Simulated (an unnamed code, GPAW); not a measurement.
# Optical response of a layer of WSO (model structure), part 2 of 3

Wanted: the polarisability per area and the absorbance of a WSO (model structure) sheet. The cell was made here by substitution or stacking, whether or not such a phase is known. The cell is first relaxed with the unnamed code.

GPAW 26.7.0; DFT, PBE, plane-wave PAW (GPAW data sets), scalar-relativistic, RPA, optical limit.

So far: The structure; Relaxation.

## 3. Ground state

The self-consistent density comes first; it also tells whether there is a gap, which decides the occupations and the need for a Drude term.

This step: DFT, PBE, plane-wave PAW (GPAW data sets), scalar-relativistic, ground state (GPAW 26.7.0).

The cell differs from the one that the last finished run ended in (c 29.460 → 19.125 Å).

gs.py

```python
from ase import Atoms
from ase.dft.bandgap import bandgap
from gpaw import GPAW, PW, FermiDirac

atoms = Atoms(['W', 'S', 'O'],
              cell=[[3.005156519214, 0.000000003001, 0.000000000000],
                    [-1.502578262206, 2.602541886487, 0.000000000000],
                    [0.000000000000, 0.000000000000, 19.125000000000]],
              scaled_positions=[[0.000000000000, 0.000000000000, 0.512263274100],
                                [0.333333333333, 0.666666666667, 0.426780474600],
                                [0.333333333333, 0.666666666667, 0.573219525400]],
              pbc=[True, True, False])
atoms.calc = GPAW(mode=PW(500), xc='PBE', kpts={'size': (9, 9, 1), 'gamma': True},
                  occupations=FermiDirac(0.05), maxiter=150, txt='gs.txt')
print('energy (eV)', atoms.get_potential_energy())
print('Fermi level (eV)', atoms.calc.get_fermi_level())
print('valence electrons', atoms.calc.get_number_of_electrons())
print('gap (eV)', bandgap(atoms.calc, output=None)[0])
print('direct gap (eV)', bandgap(atoms.calc, direct=True, output=None)[0])
atoms.calc.write('gs.gpw')
```

The run is started by

```sh
$ OMP_NUM_THREADS=1 python gs.py
```

Numbers of over 12 decimals in the logs are rounded to 6 here.

Log:

```text
__  _  _
 | _ |_)|_||  |
 |__||  | ||/\| - 26.7.0

Versions:
  Python: 3.12.14
  ASE:    3.29.0
  Numpy:  2.5.5
  Scipy:  1.18.1
  Libxc:  7.0.0

Input parameters:
  mode=PW(ecut=500.0),
  kpts=MonkhorstPack(size=(9, 9, 1), gamma=True),
  maxiter=150,
  occupations=Occupations(name='fermi-dirac', width=0.05, fixmagmom=False),
  xc=XC(name='PBE')

Diagonalizing LCAO Hamiltonian
Converting LCAO to pw mode

         O

       W
         S

Atoms  # Å, Bohr magnetons
|   | symbol |         x |        y |         z |    initial magnetic moments |
| 0 |      W |  0.000000 | 0.000000 |  9.797035 | ( 0.0000,  0.0000,  0.0000) |
| 1 |      S | -0.000000 | 1.735028 |  8.162177 | ( 0.0000,  0.0000,  0.0000) |
| 2 |      O | -0.000000 | 1.735028 | 10.962823 | ( 0.0000,  0.0000,  0.0000) |

Unit cell  # Å
| periodic |         x |        y |         z |   lengths |     angles |
|      yes |  3.005157 | 0.000000 |  0.000000 |  3.005157 |  90.000000 |
|      yes | -1.502578 | 2.602542 |  0.000000 |  3.005157 |  90.000000 |
|       no |  0.000000 | 0.000000 | 19.125000 | 19.125000 | 120.000000 |

Number of symmetries: 6
Symmetry operations  # r_c * U_cc + t_c -> r_c
|   | kind |            matrix            |
| 0 |  σ   |  1, 1, 0,  0,-1, 0,  0, 0, 1 |
| 1 |  E   |  1, 0, 0,  0, 1, 0,  0, 0, 1 |
| 2 |  C3  |  0, 1, 0, -1,-1, 0,  0, 0, 1 |
| 3 |  σ   |  0,-1, 0, -1, 0, 0,  0, 0, 1 |
| 4 |  σ   | -1, 0, 0,  1, 1, 0,  0, 0, 1 |
| 5 |  C3  | -1,-1, 0,  1, 0, 0,  0, 0, 1 |

BZ-sampling:
  Number of BZ points: 81
  Number of IBZ points: 12

  Monkhorst-Pack size: [9, 9, 1]
  Monkhorst-Pack shift: [0, 0, 0]

K-points  # in reciprocal-cell coordinates
|     |                                coordinates |     weight |
|   0 | (  0.00000000,   0.00000000,   0.00000000) | 0.01234568 |
|   1 | (  0.11111111,   0.00000000,   0.00000000) | 0.07407407 |
|   2 | (  0.22222222,  -0.11111111,   0.00000000) | 0.07407407 |
|   3 | (  0.22222222,   0.00000000,   0.00000000) | 0.07407407 |
|   4 | (  0.33333333,  -0.11111111,   0.00000000) | 0.14814815 |
|   5 | (  0.33333333,   0.00000000,   0.00000000) | 0.07407407 |
|   6 | (  0.33333333,   0.33333333,   0.00000000) | 0.02469136 |
|   7 | (  0.44444444,  -0.22222222,   0.00000000) | 0.07407407 |
|   8 | (  0.44444444,  -0.11111111,   0.00000000) | 0.14814815 |
|   9 | (  0.44444444,   0.00000000,   0.00000000) | 0.07407407 |
| ... |                                            |            |
|  11 | (  0.44444444,   0.44444444,   0.00000000) | 0.07407407 |

Plane wave coefficients: 3861
Cutoff: 500.0 eV

Spin-components: 1 (collinear spins)
Bands:           20
Projectors:      16
Spin-degeneracy: 2
Datatype:        complex128

Parallelization:
  kpt:    1
  domain: 1
  band:   1

Density:
  Valence electrons: 26.0
  Components: 1
  Grid points: [ 16  16 100]
  Charge: 0.0  # |e|

Potential:
  Grid points: [ 16  16 100]

species:
  W:
    name:    Tungsten
    id:
    Z:       74.0
    valence: 14
    core:    60
    charge:  0.0  # [|e|]
    compensation charges:
      type: gauss
      rc: 0.40  # [Å]
      lmax: 2
    cutoffs:
      filter: 2.36  # [Å]
      core: 3.02  # [Å]
    projectors
    | kind |    occ | energy [eV] | rcut [Å] |
    |   5s |  2.000 |     -78.830 |    1.344 |
    |   6s |  2.000 |      -5.697 |    1.344 |
    |   5p |  6.000 |     -43.233 |    1.355 |
    |   6p |  0.000 |      -1.367 |    1.355 |
    |   5d |  4.000 |      -4.494 |    1.228 |
    |    d |        |      22.717 |    1.228 |

    Using partial waves for W as LCAO basis

  S:
    name:    Sulfur
    id:
    Z:       16.0
    valence: 6
    core:    10
    charge:  0.0  # [|e|]
    compensation charges:
      type: gauss
      rc: 0.24  # [Å]
      lmax: 2
    cutoffs:
      filter: 1.77  # [Å]
      core: 1.66  # [Å]
    projectors
    | kind |    occ | energy [eV] | rcut [Å] |
    |   3s |  2.000 |     -17.254 |    0.974 |
    |   3p |  4.000 |      -7.008 |    0.979 |
    |    s |        |       9.957 |    0.974 |
    |    p |        |      20.203 |    0.979 |
    |    d |        |       0.000 |    0.900 |

    Using partial waves for S as LCAO basis

  O:
    name:    Oxygen
    id:
    Z:       8.0
    valence: 6
    core:    2
    charge:  0.0  # [|e|]
    compensation charges:
      type: gauss
      rc: 0.21  # [Å]
      lmax: 2
    cutoffs:
      filter: 1.17  # [Å]
      core: 0.83  # [Å]
    projectors
    | kind |    occ | energy [eV] | rcut [Å] |
    |   2s |  2.000 |     -23.961 |    0.688 |
    |   2p |  4.000 |      -9.029 |    0.598 |
    |    s |        |       3.251 |    0.688 |
    |    p |        |      18.182 |    0.598 |
    |    d |        |       0.000 |    0.619 |

    Using partial waves for O as LCAO basis

Reference energy: -451670.143854  # eV

eigensolver:
  PPCG
  Converge bands: occupied
  niter=2

density mixing:
  MSR1-Mixer
  Pratt-step length: 0.05
  Maximum mixing coefficient: 0.75
  Old densities: 10
  SVD Regularization: 0.005
  Good broyden scale: 1.0
  Trust region scale: 1.0
  Backstep threshold: 4.0
  History deletion threshold: 6.0
  Fourier metric: weight=20.0, sigma=0.015

occupation numbers:
  Fermi-Dirac:
    width: 0.0500  # eV

poisson solver:
  ecut: 4000.0  # eV

xc functional:
  name: PBE with 2 nearest neighbor stencil

convergence criteria:
- Maximum [total energy] change in last 3 cyles: 0.0005 eV / valence electron
- Maximum integral of absolute [dens]ity change: 0.0001 electrons / valence electron
- Maximum integral of absolute [eigenst]ate change: 4e-08 eV^2 / valence electron
maximum number of iterations: 150

SCF iterations
|iter     |      energy | eigst |  dens |
|iter:   1||  -25.797229 | +0.15 |       |
|iter:   2||  -25.311474 | -1.51 | -1.01 |
|iter:   3||  -24.331679 | -1.07 | -1.07 |
|iter:   4||  -24.357667 | -1.93 | -1.52 |
|iter:   5||  -24.335442 | -2.06 | -1.65 |
|iter:   6||  -24.307040 | -2.58 | -1.80 |
|iter:   7||  -24.305992 | -3.45 | -2.33 |
|iter:   8||  -24.306012c| -4.36 | -3.04 |
|iter:   9||  -24.306014c| -4.83 | -3.58 |
|iter:  10||  -24.306014c| -5.31 | -4.18c|
|iter:  11||  -24.306015c| -5.71 | -4.87c|
|iter:  12||  -24.306015c| -6.15 | -5.41c|
|iter:  13||  -24.306015c| -6.56 | -6.00c|
|iter:  14||  -24.306015c| -7.02 | -6.35c|
|iter:  15||  -24.306015c| -7.43c| -6.70c|

Converged in 15 steps
Energy contributions relative to reference atoms: (reference = -451670.143854)

Energy contributions:
  Kinetic:          14.221289
  Coulomb:         -17.106212
  Zero:              0.133794
  External:          0.000000
  Xc:              -21.554884
  Entropy:          -0.000000
  Spinorbit:         0.000000
  ----------------------------
  Free energy:     -24.306015
  Extrapolated:    -24.306015

dipole moment: (-7.845454, -8.401592, -0.090423)  # |e|*Ang

Fermi level: -0.657
Eigenvalues  # (at kpt = [0.000, 0.000, 0.000])
| band index |      eig [eV] | occ [0-2] |
|          0 |       -76.142 |     2.000 |
|        ... |               |           |
|          5 |       -16.498 |     2.000 |
|          6 |        -8.798 |     2.000 |
|          7 |        -6.587 |     2.000 |
|          8 |        -6.587 |     2.000 |
|          9 |        -4.888 |     2.000 |
|         10 |        -3.626 |     2.000 |
|         11 |        -3.626 |     2.000 |
|         12 |        -1.413 |     2.000 |
|         13 |         0.914 |     0.000 |
|         14 |         0.914 |     0.000 |
|         15 |         1.459 |     0.000 |
|         16 |         1.459 |     0.000 |
|         17 |         2.339 |     0.000 |
|         18 |         3.354 |     0.000 |
|         19 |         4.268 |     0.000 |

Gap: 1.546 eV
Transition (v -> c):
  (s=0, k=0, n=12, [0.00, 0.00, 0.00]) -> (s=0, k=6, n=13, [0.33, 0.33, 0.00])
Direct/indirect transitions are different
Direct gap: 2.327 eV
Transition at: (s=0, k=0, n=12, [0.00, 0.00, 0.00])
vacuum-level: 4.185  # V

--- standard output ---
energy (eV) -24.306015
Fermi level (eV) -0.656967
valence electrons 26.0
gap (eV) 1.546276
direct gap (eV) 2.327261
```

This step gave:

* energy: -24.31 eV
* Fermi energy: -0.6570 eV
* gap on the k-mesh: 1.546 eV
* direct gap on the mesh: 2.327 eV
* electrons: 26

There is a gap, 1.55 eV on this mesh (points off the mesh can give less), so no carriers' term is needed.

## 4. Bands for the response

At the fixed density, many empty bands are solved on the mesh of the response, since the spectrum sums over them.

This step: DFT, PBE, plane-wave PAW (GPAW data sets), scalar-relativistic, bands at fixed density (GPAW 26.7.0).

nscf.py

```python
from ase.dft.bandgap import bandgap
from gpaw import GPAW, FermiDirac

calc = GPAW('gs.gpw').fixed_density(kpts={'size': (24, 24, 1), 'gamma': True}, nbands=50, convergence={'bands': 44},
                                    occupations=FermiDirac(0.001), txt='nscf.txt')
print('gap (eV)', bandgap(calc, output=None)[0])
print('direct gap (eV)', bandgap(calc, direct=True, output=None)[0])
print('top band over the Fermi level (eV)', min(calc.get_eigenvalues(kpt=k)[43] for k in range(len(calc.get_ibz_k_points()))) - calc.get_fermi_level())
calc.write('full.gpw', mode='all')
```

The run is started by

```sh
$ OMP_NUM_THREADS=1 python nscf.py
```

Log:

```text
Diagonalizing LCAO Hamiltonian
Converting LCAO to pw mode
convergence criteria:
- Maximum integral of absolute [eigenst]ate change: 4e-08 eV^2 / valence electron
maximum number of iterations: 150

SCF iterations
|iter     |      energy | eigst |  dens |
|iter:   1||             | +3.40 |       |
|iter:   2||             | +1.97 |       |
|iter:   3||             | +0.95 |       |
|iter:   4||             | -0.11 |       |
|iter:   5||             | -1.11 |       |
|iter:   6||             | -1.97 |       |
|iter:   7||             | -2.73 |       |
|iter:   8||             | -3.37 |       |
|iter:   9||             | -3.96 |       |
|iter:  10||             | -4.48 |       |
|iter:  11||             | -4.99 |       |
|iter:  12||             | -5.49 |       |
|iter:  13||             | -5.92 |       |
|iter:  14||             | -6.45 |       |
|iter:  15||             | -6.99 |       |
|iter:  16||             | -7.47c|       |
SCF steps: 16
  __  _  _
 | _ |_)|_||  |
 |__||  | ||/\| - 26.7.0

Versions:
  Python: 3.12.14
  ASE:    3.29.0
  Numpy:  2.5.5
  Scipy:  1.18.1
  Libxc:  7.0.0

Input parameters:
  mode=PW(ecut=500.0),
  convergence={'bands': 44},
  gpts=array([ 16,  16, 100]),
  kpts=MonkhorstPack(size=(24, 24, 1), gamma=True),
  maxiter=150,
  nbands=50,
  occupations=Occupations(name='fermi-dirac', width=0.001, fixmagmom=False),
  parallel={},
  xc=XC(name='PBE')

--- standard output ---
gap (eV) 1.546276
direct gap (eV) 2.319972
top band over the Fermi level (eV) 18.045030
```

This step gave:

```
direct gap on the mesh : 2.320 eV
```

## 5. Dielectric function, RPA

Transitions between filled and empty bands, summed over the zone, give the optical response, so mesh, band count and broadening shape it.

The induced potential is part of this response.

This step: DFT, PBE, plane-wave PAW (GPAW data sets), scalar-relativistic, RPA, optical limit (GPAW 26.7.0).

df.py

```python
from gpaw.response.df import DielectricFunction

df = DielectricFunction('full.gpw', frequencies={'type': 'nonlinear', 'domega0': 0.03, 'omega2': 8},
                        ecut=50,
                        eta=0.2,
                        nbands=44,
                        truncation='2D',
                        txt='df.txt')
for direction in ['x', 'z']:
    df.get_polarizability(xc='RPA', direction=direction, filename=f'df_{direction}.csv')
```

The run is started by

```sh
$ OMP_NUM_THREADS=1 python df.py
```

Log:

```text
Using integrator: PointIntegrator
NonLinearFrequencyDescriptor(from 0.000 to 101.651 eV, 542 points)
Nonperiodic BCs:  [False False  True]
Using integrator: PointIntegrator
NonLinearFrequencyDescriptor(from 0.000 to 101.651 eV, 542 points)
Nonperiodic BCs:  [False False  True]

Calculating chi0 body with:
    Ground state adapter containing:
    Number of spins: 1
    Number of kpoints: 576
    Number of irreducible kpoints: 61
    Number of completely occupied states: 13
    Number of partially occupied states: 13

    Linear response parametrization:
    q_c: [0.0, 0.0, 0.0]
    Number of frequency points: 542
    Planewave cutoff: 50.0
    Number of bands: 44
    Number of planewaves: 125
    Broadening (eta): 0.2

Integrating chi0 body.

Symmetries of q_c:
    Direct symmetries (Uq -> q): 6
    Indirect symmetries (TUq -> q): 6
In total 12 allowed symmetries.

61 groups of equivalent kpoints. 89.409722% reduction.

Integral kind: spectral function

Calculating chi0 optical extensions with:
    Ground state adapter containing:
    Number of spins: 1
    Number of kpoints: 576
    Number of irreducible kpoints: 61
    Number of completely occupied states: 13
    Number of partially occupied states: 13

    Linear response parametrization:
    Number of frequency points: 542
    Planewave cutoff: 50.0
    Number of bands: 44
    Number of planewaves: 125
    Broadening (eta): 0.2
Integrating chi0 head and wings.

Symmetries of q_c:
    Direct symmetries (Uq -> q): 6
    Indirect symmetries (TUq -> q): 6
In total 12 allowed symmetries.

61 groups of equivalent kpoints. 89.409722% reduction.

Integral kind: spectral function wings
```

Numbers from this step:

| Item | Value |
| --- | --- |
| static polarisability along x | 4.490 Å |
| strongest absorbance peak | 4.983 eV |
| peak absorbance | 17.42 % |

(Part 2 of 3 ends here.)

[Machine, clock and banner lines and Python warnings are left out of the logs.]

[Logs are printed without paths, hosts, clocks, repeated set-up lines and the standing remarks that a program may print on its own settings, such as how far it seeks lower states.]

[Hosts, paths, dates, database ids (printed as entryN), source tags and the programs' standing remarks are cut or masked in the printed files.]
